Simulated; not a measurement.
## SnO2 (P4_2/mnm): F_i (void), q = −1

How does the lattice of SnO2 (P4_2/mnm) respond to F_i (void) at charge −1, and which states lie at the filling edge? The model is a cell of 72 host atoms with 1 F put in.

Calculated with an electronic-structure code; plane-wave PAW DFT, r2SCAN; relaxation and single points of a defect supercell at fixed charge in a uniform background.

## Step 1: Set-up

The cell holds 73 atoms: 24 Sn, 48 O and 1 F. Cell: a = 9.516 Å, b = 9.516 Å, c = 9.602 Å, α = 90.0°, β = 90.0°, γ = 90.0°. It derives from SnO2 (space group P4_2/mnm). Nearest the centre at fractional (0.000, 0.250, 0.750): F73 at 0.00 Å, O17 at 1.90 Å, O15 at 1.90 Å, O54 at 1.90 Å, O52 at 1.90 Å, Sn32 at 2.51 Å, Sn14 at 2.51 Å, Sn49 at 2.51 Å. The cell carries charge −1.

The host's dielectric constants go in as inputs: (4.60, 4.60, 4.91) for the electrons alone, (13.48, 13.48, 10.42) with the ions, from a response run on this crystal (DFPT, PBEsol) at that run's own cell.

The cell's shortest repeat is 9.5 Å.

## Step 2: Geometry, r2SCAN

Each atom starts 0.05 Å or so off its site in a random direction: a symmetric start keeps its symmetry, and would miss off-centre moves and Jahn–Teller distortions. Forces are taken at one point at (¼, ¼, ¼). The cell holds 1 electron more than the neutral one, with a uniform background that keeps it neutral on the whole.

qm1.relax/input.yaml

```yaml
crystal:
  lattice:
    - [9.51550307, 0.0, 0.0]
    - [0.0, 9.51550307, 0.0]
    - [0.0, 0.0, 9.60204439]
  atoms:
    - { symbol: Sn, position: [0.25, 0.25, 0.16666667] }
    - { symbol: Sn, position: [0.0, 0.0, 0.0] }
    - { symbol: O, position: [0.09702862, 0.40297138, 0.16666667] }
    - { symbol: O, position: [0.40297138, 0.09702862, 0.16666667] }
    - { symbol: O, position: [0.15297138, 0.15297138, 0.0] }
    - { symbol: O, position: [0.34702862, 0.34702862, 0.0] }
    - { symbol: Sn, position: [0.25, 0.25, 0.5] }
    - { symbol: Sn, position: [0.0, 0.0, 0.33333333] }
    - { symbol: O, position: [0.09702862, 0.40297138, 0.5] }
    - { symbol: O, position: [0.40297138, 0.09702862, 0.5] }
    - { symbol: O, position: [0.15297138, 0.15297138, 0.33333333] }
    - { symbol: O, position: [0.34702862, 0.34702862, 0.33333333] }
    - { symbol: Sn, position: [0.25, 0.25, 0.83333333] }
    - { symbol: Sn, position: [0.0, 0.0, 0.66666667] }
    - { symbol: O, position: [0.09702862, 0.40297138, 0.83333333] }
    - { symbol: O, position: [0.40297138, 0.09702862, 0.83333333] }
    - { symbol: O, position: [0.15297138, 0.15297138, 0.66666667] }
    - { symbol: O, position: [0.34702862, 0.34702862, 0.66666667] }
    - { symbol: Sn, position: [0.25, 0.75, 0.16666667] }
    - { symbol: Sn, position: [0.0, 0.5, 0.0] }
    - { symbol: O, position: [0.09702862, 0.90297138, 0.16666667] }
    - { symbol: O, position: [0.40297138, 0.59702862, 0.16666667] }
    - { symbol: O, position: [0.15297138, 0.65297138, 0.0] }
    - { symbol: O, position: [0.34702862, 0.84702862, 0.0] }
    - { symbol: Sn, position: [0.25, 0.75, 0.5] }
    - { symbol: Sn, position: [0.0, 0.5, 0.33333333] }
    - { symbol: O, position: [0.09702862, 0.90297138, 0.5] }
    - { symbol: O, position: [0.40297138, 0.59702862, 0.5] }
    - { symbol: O, position: [0.15297138, 0.65297138, 0.33333333] }
    - { symbol: O, position: [0.34702862, 0.84702862, 0.33333333] }
    - { symbol: Sn, position: [0.25, 0.75, 0.83333333] }
    - { symbol: Sn, position: [0.0, 0.5, 0.66666667] }
    - { symbol: O, position: [0.09702862, 0.90297138, 0.83333333] }
    - { symbol: O, position: [0.40297138, 0.59702862, 0.83333333] }
    - { symbol: O, position: [0.15297138, 0.65297138, 0.66666667] }
    - { symbol: O, position: [0.34702862, 0.84702862, 0.66666667] }
    - { symbol: Sn, position: [0.75, 0.25, 0.16666667] }
    - { symbol: Sn, position: [0.5, 0.0, 0.0] }
    - { symbol: O, position: [0.59702862, 0.40297138, 0.16666667] }
    - { symbol: O, position: [0.90297138, 0.09702862, 0.16666667] }
    - { symbol: O, position: [0.65297138, 0.15297138, 0.0] }
    - { symbol: O, position: [0.84702862, 0.34702862, 0.0] }
    - { symbol: Sn, position: [0.75, 0.25, 0.5] }
    - { symbol: Sn, position: [0.5, 0.0, 0.33333333] }
    - { symbol: O, position: [0.59702862, 0.40297138, 0.5] }
    - { symbol: O, position: [0.90297138, 0.09702862, 0.5] }
    - { symbol: O, position: [0.65297138, 0.15297138, 0.33333333] }
    - { symbol: O, position: [0.84702862, 0.34702862, 0.33333333] }
    - { symbol: Sn, position: [0.75, 0.25, 0.83333333] }
    - { symbol: Sn, position: [0.5, 0.0, 0.66666667] }
    - { symbol: O, position: [0.59702862, 0.40297138, 0.83333333] }
    - { symbol: O, position: [0.90297138, 0.09702862, 0.83333333] }
    - { symbol: O, position: [0.65297138, 0.15297138, 0.66666667] }
    - { symbol: O, position: [0.84702862, 0.34702862, 0.66666667] }
    - { symbol: Sn, position: [0.75, 0.75, 0.16666667] }
    - { symbol: Sn, position: [0.5, 0.5, 0.0] }
    - { symbol: O, position: [0.59702862, 0.90297138, 0.16666667] }
    - { symbol: O, position: [0.90297138, 0.59702862, 0.16666667] }
    - { symbol: O, position: [0.65297138, 0.65297138, 0.0] }
    - { symbol: O, position: [0.84702862, 0.84702862, 0.0] }
    - { symbol: Sn, position: [0.75, 0.75, 0.5] }
    - { symbol: Sn, position: [0.5, 0.5, 0.33333333] }
    - { symbol: O, position: [0.59702862, 0.90297138, 0.5] }
    - { symbol: O, position: [0.90297138, 0.59702862, 0.5] }
    - { symbol: O, position: [0.65297138, 0.65297138, 0.33333333] }
    - { symbol: O, position: [0.84702862, 0.84702862, 0.33333333] }
    - { symbol: Sn, position: [0.75, 0.75, 0.83333333] }
    - { symbol: Sn, position: [0.5, 0.5, 0.66666667] }
    - { symbol: O, position: [0.59702862, 0.90297138, 0.83333333] }
    - { symbol: O, position: [0.90297138, 0.59702862, 0.83333333] }
    - { symbol: O, position: [0.65297138, 0.65297138, 0.66666667] }
    - { symbol: O, position: [0.84702862, 0.84702862, 0.66666667] }
    - { symbol: F, position: [0.0, 0.25, 0.75] }
  host:
    repeats: [2, 2, 3]
    atoms:
      - { symbol: Sn, position: [0.5, 0.5, 0.5] }
      - { symbol: Sn, position: [0.0, 0.0, 0.0] }
      - { symbol: O, position: [0.19405723, 0.80594277, 0.5] }
      - { symbol: O, position: [0.80594277, 0.19405723, 0.5] }
      - { symbol: O, position: [0.30594277, 0.30594277, 0.0] }
      - { symbol: O, position: [0.69405723, 0.69405723, 0.0] }
total_charge: -1
basis:
  ecutwfc: 500
  xc_grid: 2
hamiltonian:
  xc: r2scan
  pseudopotentials: { kind: paw, paw: { folder: soft_1 } }
kpoints:
  mp_grid: { grid: [1, 1, 1], shift: [0.25, 0.25, 0.25] }
scf:
  occupations: { method: fixed }
  max_iter: 60
output:
  forces: true
  charged_corrections:
    epsilon: [4.6, 4.6, 4.91]
    static_epsilon: [13.48, 13.48, 10.42]
    defect_position: [0.0, 0.25, 0.75]
relax:
  f_tol: 0.02
  max_steps: 80
  random_displacement: { amplitude: 0.05, seed: 6961 }
checkpoint:
  write: "../qm1.relax.run"
  compress: false
  write_wavefunctions: true
  write_every: 100000
```

Run with:

```sh
$ dft run input.yaml --threads 4 --pin off --max-ram 15073MiB --backend cpu --events-out ev --progress --plain --runs-dir out
```

Numbers of over 12 decimals in the logs are rounded to 6 here.

What it wrote:

```text
[... repeated set-up lines and file paths are left out, and long positions are rounded to six places ...]
Engine: dft, x86_64-unknown-linux-gnu
Pseudopotentials: kind: paw
Pseudopotential: Sn, paw, valence charge 14, recommended cutoff 500 eV (meta_gga), soft_1/Sn.paw
Pseudopotential: O, paw, valence charge 6, recommended cutoff 500 eV (meta_gga), soft_1/O.paw
Pseudopotential: F, paw, valence charge 7, recommended cutoff 500 eV (meta_gga), soft_1/F.paw
Functional definition: r2SCAN
  parameter k0 = 0.174
  parameter k1 = 0.065
  parameter a1 = 4.9479
  exchange = r2scan_x(k0 = k0, k1 = k1, a1 = a1)
  correlation = r2scan_c
Crystal: 73 atoms, lattice volume = 869.415 Å³
Basis set: ecut = 500 eV, 22119 PW (Γ), exchange–correlation on 144×144×144 points (8 copies of the dense FFT grid, shifted against one another)
Bands: 389, of which v1, the nominal top of the filled ones, is band 316 counted from 1 (315 counted from 0)
Symmetry: 1 space group operations
k-points: 1
Non-local potential: Sn, projectors of the file, l = 0: 2, l = 1: 2, l = 2: 2, l = 3: 1
Non-local potential: O, projectors of the file, l = 0: 2, l = 1: 2, l = 2: 1
Non-local potential: F, projectors of the file, l = 0: 2, l = 1: 2, l = 2: 1
PAW form: soft (Blöchl's): semilocal exchange-correlation on the pseudo side does not see the compensation charge
PAW frozen core: Sn, regenerated for the run's functional (the file was generated under x = pbe(κ = 0.804, μ = 0.219515), c = pbe(β = 0.066725))
PAW frozen core: O, regenerated for the run's functional (the file was generated under x = pbe(κ = 0.804, μ = 0.219515), c = pbe(β = 0.066725))
PAW frozen core: F, regenerated for the run's functional (the file was generated under x = pbe(κ = 0.804, μ = 0.219515), c = pbe(β = 0.066725))
PAW one-centre angular grid: Sn, 590 points (default); XC on 160 Gauss nodes
PAW one-centre angular grid: O, 302 points (default); XC on 160 Gauss nodes
PAW one-centre angular grid: F, 302 points (default); XC on 160 Gauss nodes
Initial density: superposition of atomic densities (chi_scale 0.1, normalization cell, long waves kept (reshape's long-wave potential 0.54 eV rms))
Initial wavefunctions: pseudopotential atomic-orbital guess
Functional: x = r2scan, c = r2scan; τ floored in thin density (d = 2e-4 eV/Å³)
SCF iter   1: F=—  HF=-173042.430129 eV  |F-HF|=—  |Δ(HF+E_count)|=         —  Δρ=1.56e-1  dr2=3.33e2  dr2_τ=1.24e1  ethr=3.10e-3  ⟨swp⟩=4.0  Hψ=1255  notcnv=0  defer=68
preconditioner: auto → Resta (q_TF=auto, 2.587 Å⁻¹)  ε∞=3.2  [insulator: Δε(μ)=0.206 eV  Ē_g=21.113 eV  n_scr=250 (ndim 8)  ℏωp=31.7 eV  f_vac=0.000  ε∞_Penn≈3.2]
SCF iter   2: F=—  HF=-173051.514181 eV  |F-HF|=—  |Δ(HF+E_count)|=    9.08e0  Δρ=1.20e-1  dr2=9.80e1  dr2_τ=1.01e1  ethr=3.10e-3  ⟨swp⟩=4.0  Hψ=1803  notcnv=0  defer=69
SCF iter   3: F=—  HF=-173028.652655 eV  |F-HF|=—  |Δ(HF+E_count)|=    2.29e1  Δρ=6.40e-2  dr2=3.36e1  dr2_τ=1.03e0  ethr=3.10e-3  ⟨swp⟩=4.0  Hψ=1065  notcnv=0  defer=70
SCF iter   4: F=—  HF=-173025.435026 eV  |F-HF|=—  |Δ(HF+E_count)|=    3.22e0  Δρ=9.43e-2  dr2=9.95e1  dr2_τ=3.40e0  ethr=3.10e-3  ⟨swp⟩=5.0  Hψ=1216  notcnv=0  defer=71  recentre
SCF iter   5: F=—  HF=-173023.042010 eV  |F-HF|=—  |Δ(HF+E_count)|=    2.39e0  Δρ=3.23e-2  dr2=1.14e1  dr2_τ=3.16e-1  ethr=3.10e-3  ⟨swp⟩=4.0  Hψ=997  notcnv=0  defer=69
SCF iter   6: F=—  HF=-173021.114977 eV  |F-HF|=—  |Δ(HF+E_count)|=    1.93e0  Δρ=1.99e-2  dr2=4.90e0  dr2_τ=1.03e-1  ethr=1.80e-3  ⟨swp⟩=2.0  Hψ=741  notcnv=0  defer=70
SCF iter   7: F=—  HF=-173020.345261 eV  |F-HF|=—  |Δ(HF+E_count)|=   7.70e-1  Δρ=1.30e-2  dr2=2.31e0  dr2_τ=5.26e-2  ethr=7.76e-4  ⟨swp⟩=3.0  Hψ=741  notcnv=0  defer=71
SCF iter   8: F=—  HF=-173019.891302 eV  |F-HF|=—  |Δ(HF+E_count)|=   4.54e-1  Δρ=7.21e-3  dr2=3.57e-1  dr2_τ=1.34e-2  ethr=3.66e-4  ⟨swp⟩=4.0  Hψ=578  notcnv=0  defer=70
SCF iter   9: F=—  HF=-173019.903741 eV  |F-HF|=—  |Δ(HF+E_count)|=   1.24e-2  Δρ=4.63e-3  dr2=3.13e-1  dr2_τ=1.02e-2  ethr=5.65e-5  ⟨swp⟩=3.0  Hψ=741  notcnv=0  defer=71
SCF iter  10: F=—  HF=-173019.902266 eV  |F-HF|=—  |Δ(HF+E_count)|=   1.47e-3  Δρ=4.59e-3  dr2=3.02e-1  dr2_τ=4.36e-3  ethr=4.95e-5  ⟨swp⟩=3.0  Hψ=327  notcnv=0  defer=71
SCF iter  11: F=—  HF=-173019.871966 eV  |F-HF|=—  |Δ(HF+E_count)|=   3.03e-2  Δρ=5.03e-4  dr2=1.30e-3  dr2_τ=2.42e-4  ethr=4.78e-5  ⟨swp⟩=3.0  Hψ=331  notcnv=0  defer=71
SCF iter  12: F=—  HF=-173019.873026 eV  |F-HF|=—  |Δ(HF+E_count)|=   1.06e-3  Δρ=5.78e-4  dr2=4.15e-3  dr2_τ=1.12e-4  ethr=2.05e-7  ⟨swp⟩=4.0  Hψ=837  notcnv=0  defer=71
SCF iter  13: F=—  HF=-173019.872779 eV  |F-HF|=—  |Δ(HF+E_count)|=   2.47e-4  Δρ=2.00e-4  dr2=4.44e-4  dr2_τ=1.04e-5  ethr=2.05e-7  ⟨swp⟩=3.0  Hψ=469  notcnv=0  defer=71
SCF iter  14: F=—  HF=-173019.872753 eV  |F-HF|=—  |Δ(HF+E_count)|=   2.65e-5  Δρ=7.42e-5  dr2=6.57e-5  dr2_τ=2.85e-6  ethr=7.02e-8  ⟨swp⟩=3.0  Hψ=391  notcnv=0  defer=71
SCF iter  15: F=—  HF=-173019.872750 eV  |F-HF|=—  |Δ(HF+E_count)|=   3.02e-6  Δρ=3.15e-5  dr2=1.12e-5  dr2_τ=7.14e-7  ethr=1.04e-8  ⟨swp⟩=3.0  Hψ=403  notcnv=0  defer=71
SCF iter  16: F=-173019.872741 eV  HF=-173019.872750 eV  |F-HF|=8.67e-6  |Δ(HF+E_count)|=   2.14e-7  Δρ=2.84e-5  dr2=9.31e-6  dr2_τ=1.65e-7  ethr=1.58e-9  ⟨swp⟩=5.0  Hψ=939  notcnv=0
SCF 1 converged in 16 iterations: F = -173019.872741 eV  dr2 = 9.31e-6
  greatest PAW one-centre occupation: 0.996 electrons in one spin orbital (limit 2), on the Sn atom at site 37 (counted from 0), in its partial waves of l = 2
relax step   1: F+E_penalty+E_count = -173019.87274086 eV  Δ(F+E_penalty+E_count) = +0.000e0 eV  max|allowed force component| = 5.854e0 eV/Å  Δτ_max = 0.0000 Å  (16 SCF iters, dr2 threshold 1.00e-5 eV, accepted)
[... the SCF cycles and remarks between the steps are left out from here to the last step ...]
relax step   2: F+E_penalty+E_count = -173024.59525508 eV  Δ(F+E_penalty+E_count) = -4.723e0 eV  max|allowed force component| = 2.664e0 eV/Å  Δτ_max = 0.1949 Å  (6 SCF iters, dr2 threshold 1.00e-4 eV, accepted)
relax step   3: F+E_penalty+E_count = -173026.34257511 eV  Δ(F+E_penalty+E_count) = -1.747e0 eV  max|allowed force component| = 7.502e-1 eV/Å  Δτ_max = 0.1957 Å  (6 SCF iters, dr2 threshold 1.00e-4 eV, accepted)
relax step   4: F+E_penalty+E_count = -173026.65892169 eV  Δ(F+E_penalty+E_count) = -3.163e-1 eV  max|allowed force component| = 4.962e-1 eV/Å  Δτ_max = 0.2000 Å  (7 SCF iters, dr2 threshold 4.46e-5 eV, accepted)
relax step   5: F+E_penalty+E_count = -173026.69423777 eV  Δ(F+E_penalty+E_count) = -3.532e-2 eV  max|allowed force component| = 6.718e-2 eV/Å  Δτ_max = 0.0762 Å  (6 SCF iters, dr2 threshold 1.95e-5 eV, accepted)
relax step   6: F+E_penalty+E_count = -173026.69763595 eV  Δ(F+E_penalty+E_count) = -3.398e-3 eV  max|allowed force component| = 3.677e-2 eV/Å  Δτ_max = 0.0633 Å  (8 SCF iters, accepted)
relax step   7: F+E_penalty+E_count = -173026.69818263 eV  Δ(F+E_penalty+E_count) = -5.467e-4 eV  max|allowed force component| = 5.839e-2 eV/Å  Δτ_max = 0.0360 Å  (7 SCF iters, accepted)
relax step   8: F+E_penalty+E_count = -173026.69851118 eV  Δ(F+E_penalty+E_count) = -3.285e-4 eV  max|allowed force component| = 1.886e-2 eV/Å  Δτ_max = 0.0083 Å  (5 SCF iters, dr2 threshold 1.02e-6 eV, accepted)
iter 1 solved again at ethr=4.62e-11 eV; its pass at ethr=3.10e-3 eV (dr2=2.92e-7 eV) is discarded
SCF iter   1: F=—  HF=-173026.698511 eV  |F-HF|=—  |Δ(HF+E_count)|=         —  Δρ=6.38e-6  dr2=2.92e-7  dr2_τ=3.35e-8  ethr=4.62e-11  ⟨swp⟩=1.0  Hψ=974  notcnv=0  defer=69
SCF iter   2: F=-173026.698511 eV  HF=-173026.698511 eV  |F-HF|=3.19e-8  |Δ(HF+E_count)|=   2.66e-8  Δρ=3.17e-6  dr2=7.87e-8  dr2_τ=7.11e-9  ethr=1.58e-11  ⟨swp⟩=3.0  Hψ=1352  notcnv=0
SCF 9 converged in 2 iterations: F = -173026.698511 eV  dr2 = 7.87e-8
relax step   9: F+E_penalty+E_count = -173026.69851126 eV  Δ(F+E_penalty+E_count) = -7.922e-8 eV  max|allowed force component| = 1.873e-2 eV/Å  Δτ_max = 0.0000 Å  (2 SCF iters, accepted)
NSCF: frozen V_eff on 1 k-points
the band table was solved once a step of the walk had ended and its energy, with any forces and stress, was formed, with the checks that follow a solve (1677 applications of the Hamiltonian). They found nothing against the state; [...]
iter 1 solved again at ethr=1.25e-11 eV; its pass at ethr=3.10e-3 eV (dr2=7.87e-8 eV) is discarded
SCF iter   1: F=—  HF=-173026.698511 eV  |F-HF|=—  |Δ(HF+E_count)|=         —  Δρ=3.17e-6  dr2=7.87e-8  dr2_τ=7.13e-9  ethr=1.25e-11  ⟨swp⟩=1.0  Hψ=1082  notcnv=0
SCF iter   2: F=-173026.698511 eV  HF=-173026.698511 eV  |F-HF|=1.60e-8  |Δ(HF+E_count)|=   2.71e-8  Δρ=1.96e-6  dr2=3.10e-8  dr2_τ=1.89e-9  ethr=1.25e-11  ⟨swp⟩=3.0  Hψ=1025  notcnv=0
SCF 10 converged in 2 iterations: F = -173026.698511 eV  dr2 = 3.10e-8
NSCF: frozen V_eff on 1 k-points
the band table was solved once a step of the walk had ended and its energy, with any forces and stress, was formed, with the checks that follow a solve (1216 applications of the Hamiltonian). They found nothing against the state; [...]
SCF converged after 2 iterations
Free energy (F): -173026.698511 eV
Harris-Foulkes:  -173026.698511 eV  (|F-HF|=1.60e-8)
Internal energy: -173026.698511 eV  (E = F + TS)
E sigma→0 (E₀):  -173026.698511 eV
Fermi energy:    9.083468 eV
--- Per-component energies (eV) ---
  E_band       = -1861.995179
  E_kinetic    = 12472.922949
  E_local      = -38329.267270  (includes V_loc(G=0)·N_el)
  E_nonlocal   = 6064.226754
  E_hartree    = 17476.254673
  E_xc         = -6241.708698
  E_vxc        = -7036.859934  (∫ρ·V_xc dr)
  E_paw        = -113730.998764  (= ΣΔE_a)
  E_vpaw       = -10427.120990  (= ΣTr[D̂ρ^β])
  E_aug_tail   = 0.015292  (compensation charges beyond the density's cutoff)
  E_vtau       = 441.578740  (kinetic-family band-sum trace: ∫τ·v_τ [+ j·A + Jᵃ·Aᵃ] dr)
  E_ewald      = -50754.226589
  E_core_change = 16.083143  (= ΣΔE_core)
  E_smearing   = -0.000000  (= −TS)
  E_closure    = -0.000000  (closes the sum)
  E_deformation_potential = -17.762029  (in the stress; not in F)
  Σ components = -173026.698511   (vs F -173026.698511, Δ=0.00e0)
--- Forces (eV/Å), atoms counted from 1 ---
  atom   1  Sn    -0.00013594    -0.00321711    -0.00112816
  atom   2  Sn    -0.00239819     0.00113759    -0.00159081
  [... 10 atoms left out ...]
  atom  13  Sn     0.01865394     0.00351253     0.00352005
  atom  14  Sn    -0.00059081    -0.00419263    -0.00550622
  atom  15  O     -0.00012230    -0.00678388     0.00305035
  [... 1 atom left out ...]
  atom  17  O      0.00277215     0.00597048    -0.00296670
  [... 14 atoms left out ...]
  atom  32  Sn    -0.00376190     0.00063693    -0.00018855
  [... 9 atoms left out ...]
  atom  42  O      0.00082928     0.00017495    -0.00219946
  [... 6 atoms left out ...]
  atom  49  Sn    -0.00533330    -0.00035472    -0.00237428
  [... 2 atoms left out ...]
  atom  52  O      0.00486986     0.00442355     0.00454696
  [... 1 atom left out ...]
  atom  54  O     -0.00066110     0.00065850    -0.00101255
  [... 18 atoms left out ...]
  atom  73  F     -0.01187256     0.00300691     0.00111703
  max |Σ_I F_I| component: 2.76e-3 eV/Å
--- Charged-cell corrections in eV (Makov–Payne, q = -1.000 e, ε = [13.480, 13.480, 10.420]) ---
  F (periodic)     = -173026.698511  (uncorrected; the corrections below are reported, never added to it)
  E_corr1          = +0.171879  (monopole, q²α_M/2ε̄L, of the cell on which ε is isotropic)
  F Makov-Payne    = -173026.526632  (F + E_corr1; no measured alignment; for a localised charge, not one spread in a band: unchecked)
  no potential alignment in this run, which stands beside a crystal: run the host's input off dft write-host-input, and read the two finished runs by dft place-levels (neither reads a slab, a wire or a sheet, whose cell leaves a vacuum)
--- Band table (eV) ---
  k-point 0: bands = ["-13.9825", "-12.6402", "-12.6053", "-12.5960", [... 381 left out ...] "20.9462", "21.0043", "21.0228", "21.1383"]
--- Relaxed structure (9 steps of the walk, 9 accepted, 0 SCFs on fresh bases) ---
  F+E_penalty+E_count = -173026.69851126 eV   max|allowed force component| = 1.873e-2 eV/Å
  atoms:
    - { symbol: Sn, position: [0.248604, 0.248631, 0.162639] }
    - { symbol: Sn, position: [-0.005576, -0.002714, 0.001887] }
    [... 10 atoms left out ...]
    - { symbol: Sn, position: [0.238542, 0.248409, 0.826022] }
    - { symbol: Sn, position: [0.001237, 0.010121, 0.671222] }
    - { symbol: O, position: [0.121992, 0.436087, 0.839254] }
    [... 1 atom left out ...]
    - { symbol: O, position: [0.194606, 0.116289, 0.652105] }
    [... 14 atoms left out ...]
    - { symbol: Sn, position: [-0.000486, 0.497882, 0.670107] }
    [... 9 atoms left out ...]
    - { symbol: O, position: [0.852496, 0.345025, -0.003691] }
    [... 6 atoms left out ...]
    - { symbol: Sn, position: [0.752665, 0.247745, 0.830878] }
    [... 2 atoms left out ...]
    - { symbol: O, position: [0.867263, 0.061919, 0.841973] }
    [... 1 atom left out ...]
    - { symbol: O, position: [0.823923, 0.367818, 0.662784] }
    [... 18 atoms left out ...]
    - { symbol: F, position: [0.014472, 0.233722, 0.755739] }
```

Wall time 4.6 min (4 threads of Intel Xeon Platinum 8259CL at 2.50GHz (Skylake/Cascade Lake), shared host); peak memory 2.9 GiB.

The steps of the relaxation:

| step | energy less that of the first step (eV) | largest force component (eV/Å) |
| --- | --- | --- |
| 1 | 0.0000 | 5.8537 |
| 2 | -4.7225 | 2.6644 |
| 3 | -6.4698 | 0.7502 |
| 4 | -6.7862 | 0.4962 |
| 5 | -6.8215 | 0.0672 |
| 6 | -6.8249 | 0.0368 |
| 7 | -6.8254 | 0.0584 |
| 8 | -6.8258 | 0.0189 |
| 9 | -6.8258 | 0.0187 |

The atoms that moved most (Å, from the sites as typed, ahead of the random displacement, the mean shift of all atoms taken out):

| atom | dx | dy | dz | length |
| --- | --- | --- | --- | --- |
| O17 | 0.401 | -0.352 | -0.136 | 0.551 |
| O52 | -0.334 | -0.337 | 0.087 | 0.483 |
| O15 | 0.243 | 0.312 | 0.061 | 0.400 |
| O54 | -0.215 | 0.195 | -0.034 | 0.292 |
| F73 | 0.143 | -0.158 | 0.059 | 0.221 |
| O10 | 0.129 | 0.056 | -0.071 | 0.158 |
| Sn13 | -0.104 | -0.018 | -0.066 | 0.125 |
| O60 | 0.032 | -0.100 | 0.053 | 0.117 |

The largest force component ends at 0.0187 eV/Å, within the tolerance of 0.02 eV/Å. The energy fell by 6.83 eV, counted from the randomly displaced start.

Neighbours of F73 at the end:

| atom | distance (Å) |
| --- | --- |
| Sn13 | 2.241 |
| O17 | 2.275 |
| Sn14 | 2.281 |
| O52 | 2.307 |
| O15 | 2.323 |
| O54 | 2.390 |
| Sn49 | 2.597 |
| Sn32 | 2.649 |

(Continued in part 2 of 2.)

[Logs are printed without paths, hosts, clocks, repeated set-up lines and the standing remarks that a program may print on its own settings, such as how far it seeks lower states.]

[Hosts, paths, dates, database ids (printed as entryN), source tags and the programs' standing remarks are cut or masked in the printed files.]

[A defect's name tells the site on which it was built; relaxed atoms can leave that site.]

[For some hosts the program warned that the k-mesh of the response run may be too coarse for force constants and the static dielectric constant; such warnings are not shown here.]
